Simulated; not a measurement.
# TiSe2 (model structure): convergence and level of theory in optics

Settings are changed, step by step, from a base run on TiSe2 (model structure). The cell was made here by substitution or stacking, whether or not such a phase is known.

Calculated with an electronic-structure code; DFT, PBE, plane-wave PAW, default files, scalar-relativistic, independent-particle optical response without local fields.

## Step 1: The starting structure

The cell holds 3 atoms: 2 Se and 1 Ti. Cell: a = 3.592 Å, b = 6.222 Å, c = 30.260 Å, α = 90.0°, β = 90.0°, γ = 30.0°. All S replaced by Se in a single layer of TiS2. Vacuum lies along c. The height across the vacuum is the one that the program set for its solve, not the one typed.

## Step 2: Relaxation

The structure was built or cut out here, so it is relaxed before any spectrum is computed.

This step: DFT, PBE, plane-wave PAW, default files, scalar-relativistic, relaxation.

input.yaml reads:

```yaml
crystal:
  lattice:
    - [3.59247676, 0.0, 0.0]
    - [5.38871512, 3.11117612, 0.0]
    - [0.0, 0.0, 19.01053585]
  atoms:
    - { symbol: Se, position: [0.0, 0.33333333, 0.41504123] }
    - { symbol: Se, position: [0.0, 0.33333333, 0.58495877] }
    - { symbol: Ti, position: [0.0, 0.0, 0.5] }
  periodic: [true, true, false]
kpoints:
  mp_grid: { grid: [14, 14, 1] }
scf:
  occupations: { method: fermi_dirac, width: 0.05 }
hamiltonian:
  xc: pbe
  pseudopotentials: { kind: paw }
output:
  forces: true
  stress: true
relax:
  f_tol: 0.02
  max_steps: 50
  cell: {}
```

On the command line:

```console
$ dft run input.yaml --threads 4 --pin off --max-ram 8192MiB --backend cpu --events-out ev --progress --plain --runs-dir out
```

Numbers of over 12 decimals in the logs are rounded to 6 here.

The program printed:

```text
[...]
cell:  # Å, volume = 319.6594 Å³
    - [3.492535, 1.1225770896907134e-8, 0]
    - [5.238802, 3.024624, 0]
    - [0, 0, 30.260447]
  atoms:
    - { symbol: Se, position: [-1.1102230246251565e-16, 0.333333, 0.260600] }
    - { symbol: Se, position: [-1.1102230246251565e-16, 0.333333, 0.367631] }
    - { symbol: Ti, position: [0, -1.2335811063042612e-17, 0.314115] }
[key lines of the parts left out:]
SCF converged after 7 iterations
Free energy (F): -13440.834479 eV
Fermi energy:    -5.865333 eV
P = ½ c Tr σ = 0.0049 N/m
```

It took 28 s on 4 threads of AMD EPYC 7R13 (Zen 3), shared host; peak memory 0.83 GiB; 74 s of CPU time.

With the open boundary the program solves in a cell lengthened to 30.3 Å along the normal; volumes below are of that cell.

Step by step:

```csv
step,energy less that of the first step (eV),largest force component (eV/Å),volume (Å³)
1,0.0000,0.2399,338.22
2,-0.0545,0.0889,321.23
3,-0.0524,0.1800,317.68
4,-0.0555,0.0005,319.66
5*,-0.0552,0.0004,319.66
```

Relaxation steps marked * repeat the geometry before them on a plane-wave basis chosen anew for their cell, so energy and pressure can jump there. Relaxation step 3 was tried and not accepted.

The run keeps the 12 symmetry operations that it works with, so distortions that break them were not tested.

```
cell as run  before  after  change
      a (Å)   3.592  3.493  -2.8 %
      b (Å)   6.222  6.049  -2.8 %
```

The relaxed structure:

```cif
data_structure
_symmetry_space_group_name_H-M 'P 1'
_symmetry_Int_Tables_number 1
_cell_length_a 3.4925
_cell_length_b 6.0492
_cell_length_c 30.2604
_cell_angle_alpha 90.000
_cell_angle_beta 90.000
_cell_angle_gamma 30.000
_cell_volume 319.66
loop_
_atom_site_label
_atom_site_type_symbol
_atom_site_fract_x
_atom_site_fract_y
_atom_site_fract_z
_atom_site_occupancy
Se1 Se 0.00000 0.33333 0.26060 1
Se2 Se 0.00000 0.33333 0.36763 1
Ti3 Ti 0.00000 0.00000 0.31412 1
```

The relaxation ends with a largest force component of 4.0e-4 eV/Å.

## Step 3: Spectrum

With the density converged, the vertical transitions are summed over the zone.

This step: DFT, PBE, plane-wave PAW, default files, scalar-relativistic, independent-particle optical response without local fields.

input.yaml reads:

```yaml
crystal:
  lattice:
    - [3.4925349144, 1.12e-08, 0.0]
    - [5.2388023618, 3.0246239763, 0.0]
    - [0.0, 0.0, 18.24]
  atoms:
    - { symbol: Se, position: [0.0, 0.3333333333, 0.4112172899] }
    - { symbol: Se, position: [0.0, 0.3333333333, 0.5887827101] }
    - { symbol: Ti, position: [0.0, 0.0, 0.5] }
kpoints:
  mp_grid: { grid: [15, 15, 1] }
scf:
  occupations: { method: fixed }
hamiltonian:
  xc: pbe
  pseudopotentials: { kind: paw }
output:
  optics:
    e_range: [0, 15]
    de: 0.05
    sigma: 0.1
    nscf_kmesh: { grid: [27, 27, 1] }
    bands: { spectra_wanted_up_to: 15 }
```

The program printed:

```text
[...]
Crystal: 3 atoms, lattice volume = 192.680 Å³
Basis set: ecut = 420 eV, 3727 PW (Γ)
Bands: 27, of which v1, the nominal top of the filled ones, is band 22 counted from 1 (21 counted from 0)
[...]
k-points: 27 of 225 (time reversal used)
[...]
SCF 1 converged in 10 iterations: F = -13440.834570 eV  dr2 = 6.53e-12
[...]
SCF converged after 10 iterations
Free energy (F): -13440.834570 eV
[...]
Fermi energy:    -1.065418 eV
[...]
(head of the table of spectra)
# eps_inf(xx yy zz) = 6.898911 6.898911 4.303380
# eps_inf_bands = all
# eps_inf_summed_bands(xx yy zz) = 6.879842 6.879842 4.285412
# eps_inf_completed(xx yy zz) = 6.898911 6.898911 4.303380
# k_sum = mesh_cells
# eps2_relative_error = 0.0007
# eps_inf_relative_error = 0.0037
# f_sum_n_eff(xx yy zz) = 19.202604 19.202604 19.261643 of n_electrons = 44.000000
# f_sum_n_eff_momentum_only(xx yy zz) = 17.106110 17.106110 17.116973
# n_bands = 62
# n_bands_set_by = photon_energy
# valid_up_to_ev = 20.504223
# evaluated_top_ev = 79.850000
# all_electron_strengths = true
# band_completion = completed
# lanczos_steps = 8
# wanted_up_to_ev = 15.000000
# change_inside_cells = 0.0003 (estimated)
```

It took 50 s on 4 threads; peak memory 1.7 GiB.

This step gave:

```
static polarisability along x                         : 8.562 Å
onset (0.5 % absorbance, or the direct gap if higher) : 0.9323 eV
strongest absorbance peak                             : 3.479 eV
peak absorbance                                       : 21.13 %
least direct gap on the mesh                          : 0.9323 eV
bands summed                                          : 62
spectra valid up to                                   : 20.50 eV
program's estimate of the k-sum error in Im epsilon   : 0.07 %
electrons in the f-sum                                : 19.20
```

The absorbance of the free sheet, E ∥ x or y has structure finer than the step of the table below, so its rows give means over 0.5 eV, whole bins alone (the curve runs from 0 to 15 eV). Peaks (eV: height): 1.00: 8.76, 3.50: 21.1, 5.10: 14.7, 7.10: 5.84, 8.65: 16.3, 9.15: 14.6, 11.35: 13.1.

The absorbance of the free sheet, E ∥ x or y by photon energy; means over each step:

```csv
photon energy (eV),"absorbance of the free sheet, E ∥ x or y (%)"
0.5,0.00506
1.0,5.35
1.5,4.38
2.0,1.83
2.5,2.67
3.0,16.4
3.5,19.7
4.0,13.3
4.5,11.0
5.0,13.0
5.5,5.55
6.0,3.27
6.5,3.62
7.0,4.31
7.5,3.83
8.0,9.77
8.5,13.5
9.0,13.5
9.5,13.7
10.0,13.4
10.5,9.51
11.0,8.88
11.5,12.2
12.0,7.89
12.5,7.98
13.0,6.64
13.5,6.31
14.0,5.47
14.5,6.08
```

## Step 4: Functional LDA

The cell stays as it is, so only the potential changes with the functional.

This step: DFT, LDA, plane-wave PAW, default files, scalar-relativistic, independent-particle optical response without local fields.

input.yaml, as its differences from that of step 3:

```diff
@@ -14,3 +14,3 @@
 hamiltonian:
-  xc: pbe
+  xc: lda
   pseudopotentials: { kind: paw }
```

The program printed:

```text
[...]
Crystal: 3 atoms, lattice volume = 192.680 Å³
Basis set: ecut = 420 eV, 3727 PW (Γ)
Bands: 27, of which v1, the nominal top of the filled ones, is band 22 counted from 1 (21 counted from 0)
[...]
k-points: 27 of 225 (time reversal used)
[...]
SCF 1 converged in 11 iterations: F = -13219.638954 eV  dr2 = 5.24e-12
[...]
SCF converged after 11 iterations
Free energy (F): -13219.638954 eV
[...]
Fermi energy:    -1.312176 eV
[...]
(head of the table of spectra)
# eps_inf(xx yy zz) = 7.567641 7.567641 4.437524
# eps_inf_bands = all
# eps_inf_summed_bands(xx yy zz) = 7.548024 7.548024 4.419115
# eps_inf_completed(xx yy zz) = 7.567641 7.567641 4.437524
# k_sum = mesh_cells
# eps2_relative_error = 0.0007
# eps_inf_relative_error = 0.0037
# f_sum_n_eff(xx yy zz) = 19.128720 19.128720 19.200004 of n_electrons = 44.000000
# f_sum_n_eff_momentum_only(xx yy zz) = 17.095021 17.095021 17.112045
# n_bands = 61
# n_bands_set_by = photon_energy
# valid_up_to_ev = 20.134554
# evaluated_top_ev = 79.300000
# all_electron_strengths = true
# band_completion = completed
# lanczos_steps = 8
# wanted_up_to_ev = 15.000000
# change_inside_cells = 0.0002 (estimated)
```

Elapsed: 49 s, on 4 threads; peak memory 1.7 GiB.

This step gave:

- static polarisability along x: 9.533 Å
- onset (0.5 % absorbance, or the direct gap if higher): 0.8402 eV
- strongest absorbance peak: 3.381 eV
- peak absorbance: 21.79 %
- least direct gap on the mesh: 0.8402 eV
- bands summed: 61
- spectra valid up to: 20.13 eV
- electrons in the f-sum: 19.13

The absorbance of the free sheet has structure finer than the step of the table below, so its rows give means over 0.5 eV, whole bins alone (the curve runs from 0 to 15 eV). Peaks (eV: height): base run 1.00: 8.76, 3.50: 21.1, 5.10: 14.7, 7.10: 5.84, 8.65: 16.3, 9.15: 14.6, 11.35: 13.1; functional LDA 0.90: 8.95, 3.40: 21.7, 4.30: 14.7, 5.10: 15.5, 8.60: 15.9, 11.40: 12.6.

The runs together. Absorbance of the free sheet against photon energy; means over each step:

```csv
photon energy (eV),base run (%),functional LDA (%)
0.5,0.00506,0.130
1.0,5.35,6.20
1.5,4.38,4.13
2.0,1.83,1.32
2.5,2.67,3.76
3.0,16.4,17.3
3.5,19.7,19.3
4.0,13.3,13.0
4.5,11.0,11.2
5.0,13.0,13.0
5.5,5.55,4.78
6.0,3.27,3.54
6.5,3.62,4.07
7.0,4.31,4.17
7.5,3.83,5.46
8.0,9.77,9.46
8.5,13.5,13.9
9.0,13.5,13.3
9.5,13.7,13.7
10.0,13.4,12.6
10.5,9.51,8.97
11.0,8.88,8.81
11.5,12.2,11.6
12.0,7.89,7.87
12.5,7.98,7.77
13.0,6.64,6.46
13.5,6.31,6.20
14.0,5.47,5.31
14.5,6.08,6.05
```

The static polarisability goes from 8.56 to 9.53 Å, the least direct gap goes from 0.932 to 0.840 eV, the onset goes from 0.932 to 0.840 eV and the strongest peak goes from 3.48 to 3.38 eV, at about the same cost.

## Step 5: Sum at the mesh points, 26×26×1

How good is the plain sum over mesh points?

This step: DFT, PBE, plane-wave PAW, default files, scalar-relativistic, independent-particle optical response without local fields.

input.yaml, as its differences from that of step 4:

```diff
@@ -14,3 +14,3 @@
 hamiltonian:
-  xc: lda
+  xc: pbe
   pseudopotentials: { kind: paw }
@@ -21,3 +21,4 @@
     sigma: 0.1
-    nscf_kmesh: { grid: [27, 27, 1] }
+    nscf_kmesh: { grid: [26, 26, 1] }
+    kdotp_interpolation: "off"
     bands: { spectra_wanted_up_to: 15 }
```

The program printed:

```text
[...]
Crystal: 3 atoms, lattice volume = 192.680 Å³
Basis set: ecut = 420 eV, 3727 PW (Γ)
Bands: 27, of which v1, the nominal top of the filled ones, is band 22 counted from 1 (21 counted from 0)
[...]
k-points: 27 of 225 (time reversal used)
[...]
SCF 1 converged in 10 iterations: F = -13440.834570 eV  dr2 = 6.53e-12
[...]
SCF converged after 10 iterations
Free energy (F): -13440.834570 eV
[...]
Fermi energy:    -1.065418 eV
[...]
(head of the table of spectra)
# eps_inf(xx yy zz) = 6.899959 6.899959 4.303131
# eps_inf_bands = all
# eps_inf_summed_bands(xx yy zz) = 6.880897 6.880897 4.285171
# eps_inf_completed(xx yy zz) = 6.899959 6.899959 4.303131
# k_sum = mesh_points (output.optics.kdotp_interpolation: off)
# eps_inf_relative_error = 0.0008
# f_sum_n_eff(xx yy zz) = 19.188352 19.188352 19.255728 of n_electrons = 44.000000
# f_sum_n_eff_momentum_only(xx yy zz) = 17.106758 17.106758 17.117445
# n_bands = 62
# n_bands_set_by = photon_energy
# valid_up_to_ev = 20.500463
# evaluated_top_ev = 79.750000
# all_electron_strengths = true
# band_completion = completed
# lanczos_steps = 8
# wanted_up_to_ev = 15.000000
```

The job ended after 29 s (4 threads; peak memory 1.3 GiB).

Read-outs, printed or worked out from the files:

| Item | Value |
| --- | --- |
| static polarisability along x | 8.564 Å |
| least direct gap on the mesh | 0.9320 eV |
| bands summed | 62 |
| spectra valid up to | 20.50 eV |
| electrons in the f-sum | 19.19 |

The sum runs over mesh points 0.14 Å⁻¹ apart with no interpolation, so peaks are partly noise of the mesh and static values carry its error.

The absorbance of the free sheet has structure finer than the step of the table below, so its rows give means over 0.5 eV, whole bins alone (the curve runs from 0 to 15 eV). Peaks (eV: height): base run 1.00: 8.76, 3.50: 21.1, 5.10: 14.7, 7.10: 5.84, 8.65: 16.3, 9.15: 14.6, 11.35: 13.1; sum at the mesh points, 26×26×1 3.50: 20.9, 5.10: 14.6, 7.95: 12.1, 8.65: 15.7, 9.75: 15.6, 10.20: 14.8, 11.60: 13.5.

The runs together. Absorbance of the free sheet against photon energy; means over each step:

```csv
photon energy (eV),base run (%),"sum at the mesh points, 26×26×1 (%)"
0.5,0.00506,0.00756
1.0,5.35,5.34
1.5,4.38,4.32
2.0,1.83,1.85
2.5,2.67,2.69
3.0,16.4,16.3
3.5,19.7,19.8
4.0,13.3,13.2
4.5,11.0,10.9
5.0,13.0,12.9
5.5,5.55,5.58
6.0,3.27,3.25
6.5,3.62,3.62
7.0,4.31,4.29
7.5,3.83,3.85
8.0,9.77,9.49
8.5,13.5,13.7
9.0,13.5,13.8
9.5,13.7,13.6
10.0,13.4,13.5
10.5,9.51,9.04
11.0,8.88,9.27
11.5,12.2,12.2
12.0,7.89,7.72
12.5,7.98,8.04
13.0,6.64,6.59
13.5,6.31,6.41
14.0,5.47,5.38
14.5,6.08,6.23
```

The static polarisability stays at 8.56 Å and the least direct gap stays at 0.932 eV, in 58 % of the base run's time.

## Step 6: Another setting tried

In this try the input is made faulty on purpose, to show what that does.

input.yaml, as its differences from that of step 5:

```diff
@@ -13,2 +13,3 @@
   occupations: { method: fixed }
+  max_iter: 60
 hamiltonian:
@@ -21,4 +22,5 @@
     sigma: 0.1
-    nscf_kmesh: { grid: [26, 26, 1] }
-    kdotp_interpolation: "off"
+    nscf_kmesh: { grid: [27, 27, 1] }
     bands: { spectra_wanted_up_to: 15 }
+basis:
+  ecutwfc: 120
```

The program printed:

```text
Warning: basis.ecutwfc = 120 eV is below the records' recommended 420 eV, and the density's cutoff is lower with it unless basis.ecutrho_ratio is high enough to keep the records' density cutoff: compare with a run at a higher cutoff
Warning: basis.ecutrho_ratio 4 (ecutrho = 480 eV, dense FFT grid 15×24×72): the grid does not resolve the core-correction charge of Ti (measure 0.41 e/Å^2.5), Se (0.24); warned from 0.08. The energy and each atom's force then go with where the atoms sit on the grid: [figures from the program's tests cut] If this deck is also warned that a cutoff or its ratio is below what is recommended, mend that before anything bel [...]
[...]
Crystal: 3 atoms, lattice volume = 192.680 Å³
Basis set: ecut = 120 eV, 579 PW (Γ)
Bands: 27, of which v1, the nominal top of the filled ones, is band 22 counted from 1 (21 counted from 0)
Symmetry: 12 space group operations
[...]
k-points: 27 of 225 (time reversal used)
[...]
SCF iter   1: F=—  HF=-13337.516129 eV  |F-HF|=—  |Δ(HF+E_count)|=         —  Δρ=1.49e-1  dr2=3.70e1  ethr=1.77e-3  ⟨swp⟩=5.0  Hψ=2935  notcnv=0  defer=70
[...]
SCF iter  12: F=-13300.738846 eV  HF=-13300.738846 eV  |F-HF|=5.82e-11  |Δ(HF+E_count)|=  2.36e-10  Δρ=4.43e-8  dr2=9.68e-12  ethr=1.00e-12  ⟨swp⟩=10.2  Hψ=3398  notcnv=0
SCF 1 converged in 12 iterations: F = -13300.738846 eV  dr2 = 9.68e-12
[...]
NSCF: frozen V_eff on 75 k-points
[...]
output.optics: what the bands over the 59 summed would add to eps1, eps2 and the energy-loss function is held between a lower and an upper bound (4 Lanczos steps). eps1, eps2 and their loss function (loss_summed_bands) are given on every row as the summed bands alone make them. Along an axis, on a row where the two bounds hold the loss function to about 1 % of the greater of itself and 0.5 % of |1/eps|, its cell (loss_completed) is given, with the completed eps1 and eps2 that it is formed of (a cell that is left empty reads nan in the table and null in the record). The two bounds hold it so along every axis on all 301 rows up to 15.000 eV. [rest of the remark cut]
SCF converged after 12 iterations
Free energy (F): -13300.738846 eV
[...]
Internal energy: -13300.738846 eV  (E = F + TS)
E sigma→0 (E₀):  -13300.738846 eV
Fermi energy:    -2.292446 eV
[...]
--- Band table (eV; the first three rows and the last of 27) ---
  k-point 0: bands = [... 18 lower, -3.4839, -2.7116, -2.4500, -2.4500, -0.9061, 1.6538, 1.6538, 1.8218, ... 1 higher]
  k-point 1: bands = [... 18 lower, -3.2532, -2.8909, -2.5481, -2.3668, -0.4794, 1.3982, 1.5550, 1.9226, ... 1 higher]
  k-point 2: bands = [... 18 lower, -3.3072, -3.1163, -2.7641, -2.3222, -0.4382, 1.4047, 1.6629, 1.6938, ... 1 higher]
  k-point 26: bands = [... 18 lower, -5.0509, -4.8316, -4.1473, -3.1421, -1.5133, -0.0626, 0.6636, 2.1463, ... 1 higher]
```

It took 13 s on 4 threads; peak memory 0.86 GiB; 47 s of CPU time.

In the SCF lines HF is the Harris–Foulkes energy and dr2 the Hartree energy of the density residual, in eV; the loop may stop once dr2 is under the threshold and the program's other checks hold. Hψ counts applications of the Hamiltonian.

The run finished. A setting was moved off its sound value on purpose, so it serves as a test and not as the result.

The fault put into the input: a cutoff far too low (basis = {"ecutwfc": 120}).

The cure is to go back to the base run's input.

The static polarisability goes from 8.56 to 5.63 Å, the least direct gap goes from 0.932 to 1.19 eV, the onset goes from 0.932 to 1.37 eV and the strongest peak, at 3.48 eV before, now lies at 4.69 eV (another peak of like height takes the lead), in 26 % of the base run's time.

The absorbance of the free sheet has structure finer than the step of the table below, so its rows give means over 0.25 eV, whole bins alone (the curve runs from 0 to 15 eV). Peaks (eV: height): sound run 1.000: 8.76, 3.500: 21.1, 5.100: 14.7, 7.100: 5.84, 8.650: 16.3, 9.150: 14.6, 11.350: 13.1; this run 1.600: 11.6, 3.650: 15.5, 4.700: 15.6, 5.450: 14.3, 6.150: 11.6, 11.150: 14.4, 13.150: 11.1.

The runs together. Table of absorbance of the free sheet by photon energy; means over each step:

```csv
photon energy (eV),sound run (%),this run (%)
0.50,3.0e-5,0
0.75,0.635,0
1.00,7.12,0
1.25,5.25,0.0837
1.50,4.17,6.34
1.75,3.90,8.39
2.00,1.59,7.12
2.25,0.804,6.02
2.50,1.23,2.74
2.75,10.9,1.56
3.00,16.3,2.51
3.25,19.1,4.29
3.50,20.4,11.2
3.75,17.0,14.3
4.00,12.5,14.5
4.25,13.2,12.3
4.50,10.4,13.9
4.75,10.2,14.7
5.00,13.6,12.6
5.25,11.2,13.4
5.50,4.89,13.3
5.75,3.48,10.1
6.00,3.11,9.98
6.25,3.57,10.5
6.50,3.70,9.00
6.75,3.26,8.85
7.00,4.45,7.11
7.25,4.30,6.14
7.50,2.98,5.81
7.75,8.08,6.77
8.00,9.73,6.57
8.25,9.67,4.56
8.50,14.1,4.87
8.75,15.0,7.95
9.00,12.9,8.67
9.25,14.1,7.49
9.50,13.6,7.45
9.75,13.9,7.40
10.00,13.4,5.90
10.25,12.2,7.90
10.50,9.28,8.89
10.75,7.79,10.5
11.00,8.79,13.5
11.25,11.4,13.3
11.50,12.3,11.2
11.75,10.5,7.90
12.00,7.51,7.41
12.25,7.14,8.42
12.50,8.02,10.5
12.75,8.01,8.95
13.00,6.36,9.54
13.25,6.56,10.4
13.50,6.49,8.42
13.75,5.50,7.98
14.00,5.40,7.70
14.25,6.08,7.13
14.50,6.11,6.34
14.75,5.47,5.26
```

(Continued in part 2 of 2.)

[Logs are printed without paths, hosts, clocks, repeated set-up lines and the standing remarks that a program may print on its own settings, such as how far it seeks lower states.]

[Hosts, paths, dates, database ids (printed as entryN), source tags and the programs' standing remarks are cut or masked in the printed files.]
